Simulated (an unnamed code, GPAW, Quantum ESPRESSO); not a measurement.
# Monolayer ZrCl: surface electronic structure, part 5 of 6

Wanted: the bands by layer, the work function or ionisation potential, and valence spectra of monolayer ZrCl.

unnamed code, Quantum ESPRESSO 7.5 and GPAW 26.7.0; DFT, LDA, plane-wave PAW, default files, scalar-relativistic (the session's first sound run).

So far, work function, upper face (eV): 4.61 in steps 3, 4 and 6.

## (8) Quantum ESPRESSO: bands

Level of this step: DFT, LDA, plane waves, ultrasoft GBRV pseudopotentials, scalar-relativistic (Quantum ESPRESSO).

The bands are solved at chosen points on the fixed potential, and their plane-wave coefficients give each state's share by layer.

File bands.in:

```
&control
  calculation = 'bands'
  prefix = 'pes'
  outdir = './tmp'
  pseudo_dir = './pp'
  verbosity = 'high'
/
&system
  ibrav = 0
  nat = 4
  ntyp = 2
  ecutwfc = 40.0
  ecutrho = 200.0
  occupations = 'smearing'
  nbnd = 27
  smearing = 'fd'
  degauss = 0.00367
/
&electrons
  conv_thr = 4e-09
  mixing_beta = 0.3
  electron_maxstep = 120
  mixing_mode = 'local-TF'
  diago_full_acc = .true.
/
ATOMIC_SPECIES
Cl 35.4500 cl_lda_v1.4.uspp.F.UPF
Zr 91.2240 zr_lda_v1.uspp.F.UPF
CELL_PARAMETERS angstrom
 3.347211049 -0.000000000 0.000000000
 -1.673605524 2.898769800 0.000000000
 0.000000000 0.000000000 21.105467324
ATOMIC_POSITIONS crystal
Cl 0.333333333 0.666666667 0.639838093
Zr 0.666666667 0.333333333 0.557903362
Zr 0.333333333 0.666666667 0.442096638
Cl 0.666666667 0.333333333 0.360161907
K_POINTS crystal
48
 0.33333333 0.33333333 0.00000000 1
 0.31666667 0.31666667 0.00000000 1
 0.30000000 0.30000000 0.00000000 1
 0.28333333 0.28333333 0.00000000 1
 0.26666667 0.26666667 0.00000000 1
 0.25000000 0.25000000 0.00000000 1
 ! [... 40 more points ...]
 0.36666667 0.26666667 0.00000000 1
 0.35000000 0.30000000 0.00000000 1
```

On the command line:

```sh
> OMP_NUM_THREADS=1 mpirun -n 8 pw.x -nk 8 -in bands.in > bands.out
```

Log:

```text
[banner, memory and clock lines left out]
Program PWSCF v.7.5 starts

          URL

     Atomic positions and unit cell read from directory:
     ./tmp/pes.save/

     Message from routine setup:
     using ibrav=0 with symmetry is DISCOURAGED, use correct ibrav instead

     G-vector sticks info

     bravais-lattice index     =            0
     lattice parameter (alat)  =       6.3253  a.u.
     unit-cell volume          =    1381.9375 (a.u.)^3
     number of atoms/cell      =            4
     number of atomic types    =            2
     number of electrons       =        38.00
     number of Kohn-Sham states=           27
     kinetic-energy cutoff     =      40.0000  Ry
     charge density cutoff     =     200.0000  Ry
     Exchange-correlation= SLA  PZ   NOGX NOGC
                           (   1   1   0   0   0   0   0)

     celldm(1)=   6.325312  celldm(2)=   0.000000  celldm(3)=   0.000000
     celldm(4)=   0.000000  celldm(5)=   0.000000  celldm(6)=   0.000000

     crystal axes: (cart. coord. in units of alat)
               a(1) = (   1.000000  -0.000000   0.000000 )
               a(2) = (  -0.500000   0.866025   0.000000 )
               a(3) = (   0.000000   0.000000   6.305389 )

     reciprocal axes: (cart. coord. in units 2 pi/alat)
               b(1) = (  1.000000  0.577350 -0.000000 )
               b(2) = (  0.000000  1.154701 -0.000000 )
               b(3) = ( -0.000000 -0.000000  0.158595 )

     PseudoPot. # 1 for Cl read from file:
     ./pp/cl_lda_v1.4.uspp.F.UPF
     Pseudo is Ultrasoft + core correction, Zval =  7.0
     Generated by new atomic code, or converted to UPF format
     Using radial grid of  909 points,  6 beta functions with:
                l(1) =   0
                l(2) =   0
                l(3) =   1
                l(4) =   1
                l(5) =   2
                l(6) =   2
     Q(r) pseudized with  8 coefficients,  rinner =    1.300   1.300   1.300
                                                       1.300   1.300

     PseudoPot. # 2 for Zr read from file:
     ./pp/zr_lda_v1.uspp.F.UPF
     Pseudo is Ultrasoft + core correction, Zval = 12.0
     Generated by new atomic code, or converted to UPF format
     Using radial grid of  887 points,  6 beta functions with:
                l(1) =   0
                l(2) =   0
                l(3) =   1
                l(4) =   1
                l(5) =   2
                l(6) =   2
     Q(r) pseudized with  6 coefficients,  rinner =    1.200   1.200   1.200
                                                       1.200   1.200

     atomic species   valence    mass     pseudopotential
     Cl                7.00    35.45000     Cl( 1.00)
     Zr               12.00    91.22400     Zr( 1.00)

     12 Sym. Ops., with inversion, found

                                    s                        frac. trans.

      isym =  1     identity

 cryst.   s( 1) = (     1          0          0      )
                  (     0          1          0      )
                  (     0          0          1      )

 cart.    s( 1) = (  1.0000000 -0.0000000  0.0000000 )
                  (  0.0000000  1.0000000  0.0000000 )
                  (  0.0000000  0.0000000  1.0000000 )

      isym =  2     180 deg rotation - cart. axis [1,0,0]

 cryst.   s( 2) = (     1          0          0      )
                  (    -1         -1          0      )
                  (     0          0         -1      )

 cart.    s( 2) = (  1.0000000 -0.0000000  0.0000000 )
                  (  0.0000000 -1.0000000  0.0000000 )
                  (  0.0000000  0.0000000 -1.0000000 )

      isym =  3     120 deg rotation - cryst. axis [0,0,1]

 cryst.   s( 3) = (     0          1          0      )
                  (    -1         -1          0      )
                  (     0          0          1      )

 cart.    s( 3) = ( -0.5000000 -0.8660254  0.0000000 )
                  (  0.8660254 -0.5000000  0.0000000 )
                  (  0.0000000  0.0000000  1.0000000 )

      isym =  4     120 deg rotation - cryst. axis [0,0,-1]

 cryst.   s( 4) = (    -1         -1          0      )
                  (     1          0          0      )
                  (     0          0          1      )

 cart.    s( 4) = ( -0.5000000  0.8660254  0.0000000 )
                  ( -0.8660254 -0.5000000  0.0000000 )
                  (  0.0000000  0.0000000  1.0000000 )

      isym =  5     180 deg rotation - cryst. axis [0,1,0]

 cryst.   s( 5) = (    -1         -1          0      )
[...]
cart.    s( 5) = ( -0.5000000 -0.8660254  0.0000000 )
[...]
isym =  6     180 deg rotation - cryst. axis [1,1,0]

 cryst.   s( 6) = (     0          1          0      )
[...]
cart.    s( 6) = ( -0.5000000  0.8660254  0.0000000 )
[...]
isym =  7     inversion

 cryst.   s( 7) = (    -1          0          0      )
[...]
cart.    s( 7) = ( -1.0000000  0.0000000  0.0000000 )
[...]
isym =  8     inv. 180 deg rotation - cart. axis [1,0,0]

 cryst.   s( 8) = (    -1          0          0      )
[...]
cart.    s( 8) = ( -1.0000000  0.0000000  0.0000000 )
[...]
isym =  9     inv. 120 deg rotation - cryst. axis [0,0,1]

 cryst.   s( 9) = (     0         -1          0      )
[...]
cart.    s( 9) = (  0.5000000  0.8660254  0.0000000 )
[...]
isym = 10     inv. 120 deg rotation - cryst. axis [0,0,-1]

 cryst.   s(10) = (     1          1          0      )
[...]
cart.    s(10) = (  0.5000000 -0.8660254  0.0000000 )
[...]
isym = 11     inv. 180 deg rotation - cryst. axis [0,1,0]

 cryst.   s(11) = (     1          1          0      )
                  (     0         -1          0      )
                  (     0          0          1      )

 cart.    s(11) = (  0.5000000  0.8660254  0.0000000 )
                  (  0.8660254 -0.5000000  0.0000000 )
                  (  0.0000000  0.0000000  1.0000000 )

      isym = 12     inv. 180 deg rotation - cryst. axis [1,1,0]

 cryst.   s(12) = (     0         -1          0      )
                  (    -1          0          0      )
                  (     0          0          1      )

 cart.    s(12) = (  0.5000000 -0.8660254  0.0000000 )
                  ( -0.8660254 -0.5000000  0.0000000 )
                  (  0.0000000  0.0000000  1.0000000 )

   Cartesian axes

     site n.     atom                  positions (alat units)
         1        Cl     tau(   1) = (  -0.0000000   0.5773503   4.0344280  )
[...]
k(    3) = (   0.3000000   0.5196152   0.0000000), wk =   0.0416667
        k(    4) = (   0.2833333   0.4907477   0.0000000), wk =   0.0416667
        k(    5) = (   0.2666667   0.4618802   0.0000000), wk =   0.0416667
        k(    6) = (   0.2500000   0.4330127   0.0000000), wk =   0.0416667
        k(    7) = (   0.2333333   0.4041452   0.0000000), wk =   0.0416667
        k(    8) = (   0.2166667   0.3752777   0.0000000), wk =   0.0416667
        k(    9) = (   0.2000000   0.3464102   0.0000000), wk =   0.0416667
        k(   10) = (   0.1833333   0.3175426   0.0000000), wk =   0.0416667
        k(   11) = (   0.1666667   0.2886751   0.0000000), wk =   0.0416667
        k(   12) = (   0.1500000   0.2598076   0.0000000), wk =   0.0416667
        k(   13) = (   0.1333333   0.2309401   0.0000000), wk =   0.0416667
        k(   14) = (   0.1166667   0.2020726   0.0000000), wk =   0.0416667
        k(   15) = (   0.1000000   0.1732051   0.0000000), wk =   0.0416667
        k(   16) = (   0.0833333   0.1443376   0.0000000), wk =   0.0416667
[...]
cryst. coord.
[...]
k(   41) = (   0.4666667   0.0666667   0.0000000), wk =   0.0416667
        k(   42) = (   0.4500000   0.1000000   0.0000000), wk =   0.0416667
        k(   43) = (   0.4333333   0.1333333   0.0000000), wk =   0.0416667
        k(   44) = (   0.4166667   0.1666667   0.0000000), wk =   0.0416667
        k(   45) = (   0.4000000   0.2000000   0.0000000), wk =   0.0416667
        k(   46) = (   0.3833333   0.2333333   0.0000000), wk =   0.0416667
        k(   47) = (   0.3666667   0.2666667   0.0000000), wk =   0.0416667
        k(   48) = (   0.3500000   0.3000000   0.0000000), wk =   0.0416667

     Dense  grid:    66089 G-vectors     FFT dimensions: (  30,  30, 180)

     Smooth grid:    47195 G-vectors     FFT dimensions: (  25,  25, 162)

     The potential is recalculated from file :
     ./tmp/pes.save/charge-density

     negative rho (up, down):  1.451E-01 0.000E+00
     Starting wfcs are   34 randomized atomic wfcs

     Band Structure Calculation
     Davidson diagonalization with overlap

     Computing kpt #:     1  of     6 on this pool

     Computing kpt #:     2  of     6 on this pool
     c_bands:  1 eigenvalues not converged

     Computing kpt #:     3  of     6 on this pool

     Computing kpt #:     4  of     6 on this pool

     Computing kpt #:     5  of     6 on this pool

     Computing kpt #:     6  of     6 on this pool

     ethr =  1.05E-11,  avg # of iterations = 44.4

     End of band structure calculation

          k = 0.3333 0.5774 0.0000 (  5838 PWs)   bands (ev):

   -47.0315 -47.0315 -25.4485 -25.4485 -25.3866 -25.1850 -25.0581 -25.0581
   -14.6835 -14.6835  -4.5523  -4.4680  -4.1142  -4.1142  -3.4820  -3.4820
     0.4001   1.1007   1.1007   2.7543   2.8727   5.1670   5.1670   5.2944
     5.4906   5.4906   8.4368

          k = 0.3167 0.5485 0.0000 (  5858 PWs)   bands (ev):

   -47.0347 -47.0289 -25.4549 -25.4527 -25.3753 -25.1806 -25.0716 -25.0447
   -14.6875 -14.6854  -4.5731  -4.5031  -4.0874  -4.0514  -3.4854  -3.4840
     0.4013   1.0725   1.1078   2.7303   2.8723   5.0838   5.1738   5.3149
     5.5297   5.5613   8.3686

          k = 0.3000 0.5196 0.0000 (  5860 PWs)   bands (ev):

   -47.0386 -47.0266 -25.4671 -25.4593 -25.3527 -25.1684 -25.0859 -25.0309
   -14.6977 -14.6937  -4.6129  -4.5612  -4.0072  -3.9319  -3.4921  -3.4918
     0.4010   1.0364   1.0952   2.6579   2.8665   4.9682   5.0841   5.3609
     5.6773   5.7082   8.2631

          k = 0.2833 0.4907 0.0000 (  5874 PWs)   bands (ev):

   -47.0432 -47.0249 -25.4761 -25.4654 -25.3283 -25.1502 -25.0997 -25.0174
   -14.7148 -14.7092  -4.6438  -4.6033  -3.8999  -3.7966  -3.5054  -3.4984
     0.3924   1.0008   1.0751   2.5458   2.8554   4.8377   4.9605   5.4147
     5.8015   5.9344   8.1003

          k = 0.2667 0.4619 0.0000 (  5888 PWs)   bands (ev):

   -47.0485 -47.0238 -25.4797 -25.4684 -25.3056 -25.1281 -25.1115 -25.0046
   -14.7389 -14.7321  -4.6526  -4.6174  -3.7795  -3.6702  -3.5223  -3.4931
     0.3692   0.9716   1.0581   2.4082   2.8440   4.7017   4.8232   5.4741
     5.9010   6.1245   7.8253

          k = 0.2500 0.4330 0.0000 (  5888 PWs)   bands (ev):

   -47.0545 -47.0232 -25.4775 -25.4665 -25.2870 -25.1188 -25.1039 -24.9929
[...]
5.9505   6.2090   7.4461

          k = 0.2333 0.4041 0.0000 (  5882 PWs)   bands (ev):

[...]
5.9372   6.1511   7.0213

          k = 0.2167 0.3753 0.0000 (  5878 PWs)   bands (ev):

[...]
5.8586   5.9724   6.6008

          k = 0.2000 0.3464 0.0000 (  5892 PWs)   bands (ev):

[...]
5.7141   5.7693   6.2226

          k = 0.1833 0.3175 0.0000 (  5899 PWs)   bands (ev):

[...]
5.5060   5.6893   5.9169

          k = 0.1667 0.2887 0.0000 (  5919 PWs)   bands (ev):

[...]
5.2710   5.6464   5.6788

          k = 0.1500 0.2598 0.0000 (  5903 PWs)   bands (ev):

[...]
5.0698   5.4763   5.5929

          k = 0.1333 0.2309 0.0000 (  5907 PWs)   bands (ev):

[...]
4.9328   5.2934   5.5254

          k = 0.1167 0.2021 0.0000 (  5927 PWs)   bands (ev):

[...]
4.8528   5.1309   5.4463

          k = 0.1000 0.1732 0.0000 (  5925 PWs)   bands (ev):

[...]
4.8068   4.9966   5.3597

          k = 0.0833 0.1443 0.0000 (  5937 PWs)   bands (ev):

[...]
4.7753   4.9021   5.2704

[...]
k = 0.4667 0.3464 0.0000 (  5892 PWs)   bands (ev):

[...]
5.9314   5.9432   6.7849

          k = 0.4500 0.3753 0.0000 (  5884 PWs)   bands (ev):

[...]
5.7826   5.9546   7.0451

          k = 0.4333 0.4041 0.0000 (  5874 PWs)   bands (ev):

[...]
5.8131   5.9354   7.3065

          k = 0.4167 0.4330 0.0000 (  5888 PWs)   bands (ev):

[...]
5.8226   5.8823   7.5400

          k = 0.4000 0.4619 0.0000 (  5866 PWs)   bands (ev):

[...]
5.7958   5.7987   7.7451

          k = 0.3833 0.4907 0.0000 (  5856 PWs)   bands (ev):

[...]
-14.7064 -14.7004  -4.7178  -4.7072  -3.7989  -3.7637  -3.5167  -3.4931
     0.4235   0.8895   1.0376   2.6506   2.9398   5.1177   5.1452   5.3790
     5.6951   5.7346   7.9333

          k = 0.3667 0.5196 0.0000 (  5860 PWs)   bands (ev):

   -47.0376 -47.0271 -25.4818 -25.4544 -25.3473 -25.1703 -25.0785 -25.0358
   -14.6952 -14.6911  -4.6357  -4.6097  -3.9487  -3.9316  -3.4994  -3.4869
     0.4112   0.9909   1.0910   2.6925   2.8960   5.1037   5.1573   5.3306
     5.5882   5.6502   8.1127

          k = 0.3500 0.5485 0.0000 (  5866 PWs)   bands (ev):

   -47.0345 -47.0290 -25.4602 -25.4489 -25.3744 -25.1808 -25.0701 -25.0460
   -14.6872 -14.6851  -4.5766  -4.5124  -4.0643  -4.0633  -3.4871  -3.4826
     0.4026   1.0633   1.1103   2.7349   2.8764   5.1136   5.1872   5.3033
     5.5045   5.5585   8.2861

     XML data file, pseudopotentials, collected wavefunctions

```

A(k,E), total over k along the path and E. Zero: Fermi level.

Values in eV⁻¹, 12 rows by 16 columns, each cell a mean:
```
1.37 1.70 1.51 1.57 2.34 2.82 2.99 2.94 2.59 2.25 2.54 1.01 0.28 0.50 0.98 1.25
0.36 0.35 0.73 1.60 1.76 0.95 0.64 0.74 1.43 1.84 0.90 0.75 0.75 0.61 0.38 0.36
1.70 1.44 1.06 1.08 1.44 2.71 3.62 3.24 1.97 1.16 0.91 1.04 1.10 1.29 1.59 1.70
0.54 0.77 1.16 1.38 1.85 1.69 1.10 1.38 1.86 1.57 1.04 0.54 0.35 0.36 0.43 0.53
1.96 1.95 1.86 1.69 1.15 0.72 0.52 0.60 0.92 1.32 1.37 1.25 1.38 1.61 1.98 1.97
0.79 0.86 0.99 1.03 1.09 1.25 1.26 1.28 1.16 1.13 1.45 1.64 1.51 1.29 0.89 0.78
0.14 0.14 0.17 0.22 0.30 0.45 0.66 0.55 0.37 0.29 0.24 0.22 0.21 0.18 0.15 0.14
0.13 0.14 0.18 0.28 0.62 1.36 2.29 1.81 0.99 0.56 0.36 0.28 0.26 0.20 0.15 0.13
0.47 0.55 1.15 1.82 2.26 2.47 1.62 2.08 2.43 1.78 1.80 1.84 1.83 1.57 0.64 0.47
2.92 3.28 2.88 2.82 2.09 0.68 0.43 0.51 1.30 2.63 2.09 1.91 1.91 2.24 3.18 2.94
2.42 1.96 1.80 1.18 1.13 1.50 1.59 1.56 1.35 1.12 1.75 1.55 1.14 1.31 1.79 2.40
0.27 0.28 0.21 0.14 0.13 0.16 0.19 0.18 0.14 0.14 0.22 0.61 1.03 0.86 0.45 0.28
```
Columns: k along the path (Å⁻¹) from 0 to 2.96; rows upwards: E (eV) from -7.7 to 3.28.

Peaks of A(k,E) at the labelled points: for each region the eleven nearest the zero at most, each over 6 % of that point's highest, and the highest may be left out; weight and spread sum the levels within three half widths or 0.3 eV, so near peaks share levels. Peaks of the spectral function, the first 40 of 61 rows:

| point | weight on | E (eV) | A (1/eV) | weight near the peak | rms spread of levels (eV) |
| --- | --- | --- | --- | --- | --- |
| K | total | -6.26 | 3.86 | 4 | 0.2 |
| K | total | -5.9 | 4.159 | 4 | 0.2 |
| K | total | -5.26 | 3.61 | 2 | 0 |
| K | total | -1.36 | 1.888 | 1 | 0 |
| K | total | -0.68 | 3.375 | 2 | 0 |
| K | total | 1.04 | 3.039 | 2 | 0.059 |
| K | top | -6.26 | 1.84 | 1.912 | 0.2 |
| K | top | -5.9 | 1.979 | 1.912 | 0.2 |
| K | top | -5.26 | 1.661 | 0.919 | 0 |
| K | top | -1.36 | 0.185 | 0.088 | 0 |
| K | top | -0.68 | 0.395 | 0.229 | 0 |
| K | top | 1.06 | 0.71 | 0.47 | 0.059 |
| K | middle | -6.26 | 0.181 | 0.175 | 0.203 |
| K | middle | -5.9 | 0.201 | 0.175 | 0.203 |
| K | middle | -5.26 | 0.288 | 0.162 | 0 |
| K | middle | -1.36 | 1.519 | 0.825 | 0 |
| K | middle | -0.68 | 2.585 | 1.542 | 0 |
| K | middle | 1.04 | 1.62 | 1.06 | 0.059 |
| Γ | total | -6.4 | 2.195 | 2 | 0.147 |
| Γ | total | -6.18 | 2.206 | 2 | 0.147 |
| Γ | total | -3.98 | 6.318 | 4 | 0.028 |
| Γ | total | -2.2 | 1.816 | 1 | 0 |
| Γ | total | -1.4 | 1.805 | 1 | 0 |
| Γ | total | 0.74 | 5.273 | 5 | 0.182 |
| Γ | total | 1.04 | 4.554 | 5 | 0.182 |
| Γ | total | 2.98 | 4.411 | 4 | 0.143 |
| Γ | total | 3.18 | 4.397 | 4 | 0.143 |
| Γ | top | -6.16 | 0.884 | 0.779 | 0.147 |
| Γ | top | -3.98 | 2.966 | 1.888 | 0.028 |
| Γ | top | -2.2 | 0.315 | 0.156 | 0 |
| Γ | top | -1.4 | 0.359 | 0.195 | 0 |
| Γ | top | 0.74 | 0.928 | 0.839 | 0.176 |
| Γ | top | 3.18 | 1.227 | 1.071 | 0.142 |
| Γ | middle | -6.42 | 0.432 | 0.348 | 0.141 |
| Γ | middle | -3.98 | 0.304 | 0.174 | 0.027 |
| Γ | middle | -2.2 | 1.144 | 0.669 | 0 |
| Γ | middle | -1.4 | 0.978 | 0.547 | 0 |
| Γ | middle | 0.74 | 2.971 | 2.866 | 0.184 |
| Γ | middle | 1.04 | 2.618 | 2.866 | 0.184 |
| Γ | middle | 2.96 | 1.879 | 1.623 | 0.142 |

Levels are drawn here with a half width of 0.2 eV, so heights of A(k,E) don't compare between steps with other widths.

(Part 5 of 6 ends here.)

[Logs are printed without paths, hosts, clocks, repeated set-up lines and the standing remarks that a program may print on its own settings, such as how far it seeks lower states.]

[Hosts, paths, dates, database ids (printed as entryN), source tags and the programs' standing remarks are cut or masked in the printed files.]

[Maps of the electrostatic potential energy from the unnamed code leave out the sawtooth potential of an applied field or a dipole correction, so their vacuum need not be flat; work functions include it.]
